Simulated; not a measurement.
# Charge state 0 of V_N in GaN (P6_3mc), part 2 of 2

How does the lattice of GaN (P6_3mc) respond to V_N at charge 0, and which states lie at the filling edge? The model is a cell of 72 host atoms with 1 N taken out.

Plane-wave PAW DFT, r2SCAN and HSE06; relaxation and single points of a defect supercell.

So far. Step 3 (Levels and charges at this geometry): Under r2SCAN at the first k-point of a 2×2×2 shifted mesh, the highest filled state is spin up, spread over 12 of 71 atoms, and the lowest empty one, 0.84 eV above it, is spin down, spread over 13 of 71 atoms.

### 4. Geometry, HSE06

Level of this step: plane-wave PAW DFT, HSE06; relaxation of all atoms of a supercell; PAW set soft_1.

A change of functional changes the forces, most of all where a carrier localises, so the structure is relaxed again under HSE06.

The sampling is now one point at (¼, ¼, ¼).

The input, q0_M1.hrelax/input.yaml:

```yaml
crystal:
  checkpoint: "../q0_M1.relax.run"
  host: checkpoint
basis:
  ecutwfc: 420
  xc_grid: 2
hamiltonian:
  xc: hse06
  pseudopotentials: { kind: paw, paw: { folder: soft_1 } }
kpoints:
  mp_grid: { grid: [1, 1, 1], shift: [0.25, 0.25, 0.25] }
magnetization:
  spin_polarized: true
  initial_magnetization: 1
  spin_locking: { lock_magnetization: hard }
scf:
  occupations: { method: fixed }
  max_iter: 80
output:
  forces: true
  charged_corrections:
    epsilon: [5.83, 5.83, 6.02]
    static_epsilon: [10.1, 10.1, 11.19]
    defect_position: [0.555556, 0.444444, 0.437947]
relax:
  f_tol: 0.03
  max_steps: 40
  escape_saddle: false
checkpoint:
  write: "../q0_M1.hrelax.run"
  compress: false
  write_wavefunctions: true
  write_every: 100000
```

Command:

```console
$ dft run input.yaml --threads 32 --pin off --max-ram 84787MiB --backend cuda --events-out ev --progress --plain --runs-dir out --max-vram 78GiB
```

Numbers of over 12 decimals in the logs are rounded to 6 here.

Output:

```text
[...]
Warning: kpoints.mp_grid.shift: disabling space-group detection — at a shift other than 0 and half a step a hybrid functional's run that is held to the crystal's symmetry can end above its lowest state, and by default nothing tells of it, so the full k-mesh [...]
[...]
exact exchange: scf.exx.singularity resolves to wigner_seitz, which cuts the screened interaction at the faces of the exchange supercell's Wigner-Seitz cell, so that each pair interacts once, at the shortest of its separations (the periodic images that this [...]
[...]
davidson cushion auto → on  (no smearing: the cushion is to keep the highest requested band from converging to the state above it; pin scf.eigensolver.cushion to override)
[...]
Crystal: 71 atoms, lattice volume = 818.845 Å³
Basis set: ecut = 420 eV, 15995 PW (Γ), exchange–correlation on 128×128×144 points (8 copies of the dense FFT grid, shifted against one another)
[...]
Free energy (F): -149676.300367 eV
[...]
Internal energy: -149676.300367 eV  (E = F + TS)
E sigma→0 (E₀):  -149676.300367 eV
Fermi energy:    11.232740 (↑ 11.232740, ↓ 8.859543) eV
[...]
--- Forces (eV/Å), atoms counted from 1 ---
  atom   1  Ga     0.00028883     0.00250578    -0.00361278
  atom   2  Ga     0.00113680    -0.00268039    -0.00457417
  [... 4 atoms left out ...]
  [... 65 more lines of this table ...]
  max |Σ_I F_I| component: 5.54e-4 eV/Å
--- Band table (eV) ---
[...]
guard bands above this table: 36 of the run's 393 bands. The solve was not asked for them (output.publish_guard_bands: true or output.eigenvalues: true publishes all)
--- Relaxed structure (3 steps of the walk, 3 accepted, 0 SCFs on fresh bases) ---
  F+E_penalty+E_count = -149676.30036652 eV   max|allowed force component| = 1.187e-2 eV/Å
  atoms:
    - { symbol: Ga, position: [0.218242, 0.106577, 0.249078] }
    - { symbol: Ga, position: [0.112505, 0.223940, 0.499696] }
    [... 4 atoms left out ...]
  [... 65 more lines of this table ...]
[key lines of the parts left out:]
Magnetization: 1.0000 μB (322.0000 up, 321.0000 down)
```

Elapsed: 31 s, on 1 × NVIDIA GB200 with 32 threads of Arm Neoverse V2, shared host; peak memory 2.7 GiB; 2.3 min of CPU time.

The steps of the relaxation:

| step | energy less that of the first step (eV) | largest force component (eV/Å) |
| --- | --- | --- |
| 1 | 0.0000 | 0.1045 |
| 2 | -0.0014 | 0.0311 |
| 3 | -0.0017 | 0.0119 |

The largest force component ends at 0.0119 eV/Å, within the tolerance of 0.03 eV/Å. The energy fell by 0.00 eV.

The atoms nearest to the centre after the run:

| atom | distance (Å) |
| --- | --- |
| Ga26 | 1.865 |
| Ga34 | 1.883 |
| Ga33 | 1.893 |
| Ga57 | 1.907 |
| N59 | 3.097 |
| N32 | 3.100 |
| N58 | 3.118 |
| N35 | 3.128 |
| N11 | 3.130 |
| N27 | 3.182 |

### 5. Levels and charges at this geometry

This run also reports how far each state near the gap is spread, and the spin density at the nuclei.

The input, q0_M1.hyb/input.yaml:

```yaml
crystal:
  checkpoint: "../q0_M1.hrelax.run"
  host: checkpoint
basis:
  ecutwfc: 420
  xc_grid: 2
hamiltonian:
  xc: hse06
  pseudopotentials: { kind: paw, paw: { folder: soft_1 } }
kpoints:
  mp_grid: { grid: [1, 1, 1], shift: [0.25, 0.25, 0.25] }
magnetization:
  spin_polarized: true
  initial_magnetization: 1
  spin_locking: { lock_magnetization: hard }
scf:
  occupations: { method: fixed }
  max_iter: 80
output:
  forces: true
  charged_corrections:
    epsilon: [5.83, 5.83, 6.02]
    static_epsilon: [10.1, 10.1, 11.19]
    defect_position: [0.555556, 0.444444, 0.437947]
  eigenvalues: true
  eigenstates: { localisation: true }
  efg: {}
checkpoint:
  read: "../q0_M1.hrelax.run"
  write: "../q0_M1.hyb.run"
  compress: false
  write_wavefunctions: false
  write_every: 100000
```

Output:

```text
[...]
GPU FFT provider: cuFFT
GPU libraries: cuBLAS 13.8.1, cuFFT 12.4.0, cuSOLVER 12.3.2
[...]
Crystal: 71 atoms, lattice volume = 818.845 Å³
Basis set: ecut = 420 eV, 15995 PW (Γ), exchange–correlation on 128×128×144 points (8 copies of the dense FFT grid, shifted against one another)
Bands: 393, of which v1, the nominal top of the filled ones, is band 322 counted from 1 (321 counted from 0)
Symmetry: 1 space group operations
k-points: 1
[...]
GPU buffer pool allocated for 294912 grid points (all kernels)
GPU transforms: local potential and band sums: pruned to the plane-wave sphere, on 64×64×72
[...]
Exchange kernel: α = 0.2500, screened, ω = 0.2079 Å⁻¹, Wigner–Seitz truncation, v(0) = 874.4011 eV·Å³, q-mesh 1×1×1, nearest image of the exchange supercell L = 9.55 Å, pair-density grid 45×45×48, without the augmentation charges, whose exchange is taken in [...]
Frozen-core exchange: fock
[...]
WARN: the filled states extend beyond the cell (their overlap across the Brillouin zone is 0.392, against 0 in a metal and nearly 1 for localised states). With one k-point a hybrid's gap, moments and forces can then be wrong. [...]
[...]
Magnetization: 1.0000 μB (322.0000 up, 321.0000 down)
Absolute magnetization: 1.1480 μB (∫|ρ↑−ρ↓|, with the PAW one-centre terms)
[...]
Per-site moments (μB) at R_I (Å): [(-0.00064614, 0.801369), (-0.000127139, 0.801333), (0.020755, 0.797884), [... 6 left out ...]
Free energy (F): -149676.300367 eV
[...]
Internal energy: -149676.300367 eV  (E = F + TS)
E sigma→0 (E₀):  -149676.300367 eV
Fermi energy:    11.232751 (↑ 11.232751, ↓ 8.859562) eV
[...]
--- Forces (eV/Å), atoms counted from 1 ---
  atom   1  Ga     0.00039182     0.00266565    -0.00351442
  atom   2  Ga     0.00125081    -0.00264947    -0.00461443
  [... 4 atoms left out ...]
  [... 65 more lines of this table ...]
  max |Σ_I F_I| component: 8.86e-5 eV/Å
[...]
--- Band table (eV) ---
[...]
```

It took 17 s on 1 × NVIDIA GB200 with 32 threads; peak memory 2.9 GiB.

Under HSE06 at one point at (¼, ¼, ¼), the highest filled state is spin up, spread over 11 of 71 atoms, and the lowest empty one, 1.28 eV above it, is spin down, spread over 13 of 71 atoms.

The largest moments in the atoms' spheres: N28 0.05, Ga57 0.04, N63 0.04, N42 0.03, Ga26 0.03, N66 0.03 μB.

Contact couplings A = (2/3) μ0 ge μB gN μN ρs / (2S h), for each element's most abundant magnetic isotope:

| atom | isotope | distance from the centre (Å) | contact spin density (e/Å³) | A (MHz) |
| --- | --- | --- | --- | --- |
| Ga57 | 69Ga | 1.91 | 7.76 | 1237.3 |
| Ga26 | 69Ga | 1.86 | 5.91 | 942.3 |
| Ga33 | 69Ga | 1.89 | 3.48 | 555.4 |
| Ga34 | 69Ga | 1.88 | 2.25 | 358.5 |
| Ga18 | 69Ga | 4.90 | 1.48 | 235.6 |

From the caveats of place-levels on the HSE06 run of this state at one point at (¼, ¼, ¼), each cut to its opening words:

- charge 0 (1 μB): its displacements don't fall off away from the defect: farther atoms stand 0.017 Å off the host's places
- charge 0 (1 μB): flagged: gap may close across zone
- charge 0 (1 μB): flagged: stability check not made

### 6. Outcome

| Quantity | Value |
| --- | --- |
| charge | 0 |
| total moment | 1.00 μB, locked in the input |
| energy gained in the first finished relaxation of this state as set up | 1.88 eV, from the randomly displaced start |
| largest displacement from the ideal sites (HSE06) | 0.14 Å, counted against the far atoms |
| atoms nearest to the centre (HSE06) | Ga 1.86, Ga 1.88, Ga 1.89, Ga 1.91, N 3.10, N 3.10, N 3.12, N 3.13, N 3.13 Å |
| highest filled state at the first k-point (r2SCAN, 2×2×2 shifted mesh) | spin up, spread over 12 of 71 atoms |
| lowest empty state at the first k-point (r2SCAN, 2×2×2 shifted mesh) | 0.84 eV above it, spin down, spread over 13 of 71 atoms |
| largest moment in an atom's sphere (r2SCAN, 2×2×2 shifted mesh) | 0.06 μB on N28, 3.3 Å from the centre |
| largest contact hyperfine coupling (r2SCAN, 2×2×2 shifted mesh) | 965 MHz (69Ga, Ga57) |
| highest filled state at the first k-point (HSE06, one point at (¼, ¼, ¼)) | spin up, spread over 11 of 71 atoms |
| lowest empty state at the first k-point (HSE06, one point at (¼, ¼, ¼)) | 1.28 eV above it, spin down, spread over 13 of 71 atoms |
| largest moment in an atom's sphere (HSE06, one point at (¼, ¼, ¼)) | 0.05 μB on N28, 3.3 Å from the centre |
| largest contact hyperfine coupling (HSE06, one point at (¼, ¼, ¼)) | 1237 MHz (69Ga, Ga57) |

What this shows: At charge 0 the cell relaxes by 1.88 eV from its start (a figure that depends in part on that start) in its first finished relaxation; after the last one (HSE06) atoms stand up to 0.14 Å from the ideal sites; at the first k-point (r2SCAN, 2×2×2 shifted mesh) the highest filled state is spread over 12 of 71 atoms and the lowest empty one lies 0.84 eV above it. place-levels (HSE06) holds charge 0 at 1 μB, and puts (+1/0) at 2.96 eV and (0/−1) at 3.13 eV above the valence top, with a gap of 3.20 eV. The energy fell by 1.880 eV from the randomly displaced start; against the sites as typed, Ga26 ends farthest off, by 0.14 Å, once the mean shift is taken out. Under r2SCAN at a 2×2×2 shifted mesh the largest force component on this structure is 0.14 eV/Å, so it isn't at rest in these settings. Under HSE06, first to last step the energy falls by 0.002 eV; the largest move, 0.009 Å, is that of Ga33. Keep in mind (HSE06 results): one k-point off the zone centre stands for the whole zone.

[Logs are printed without paths, hosts, clocks, repeated set-up lines and the standing remarks that a program may print on its own settings, such as how far it seeks lower states.]

[Hosts, paths, dates, database ids (printed as entryN), source tags and the programs' standing remarks are cut or masked in the printed files.]

[A defect's name tells the site on which it was built; relaxed atoms can leave that site.]

[For some hosts the program warned that the k-mesh of the response run may be too coarse for force constants and the static dielectric constant; such warnings are not shown here.]
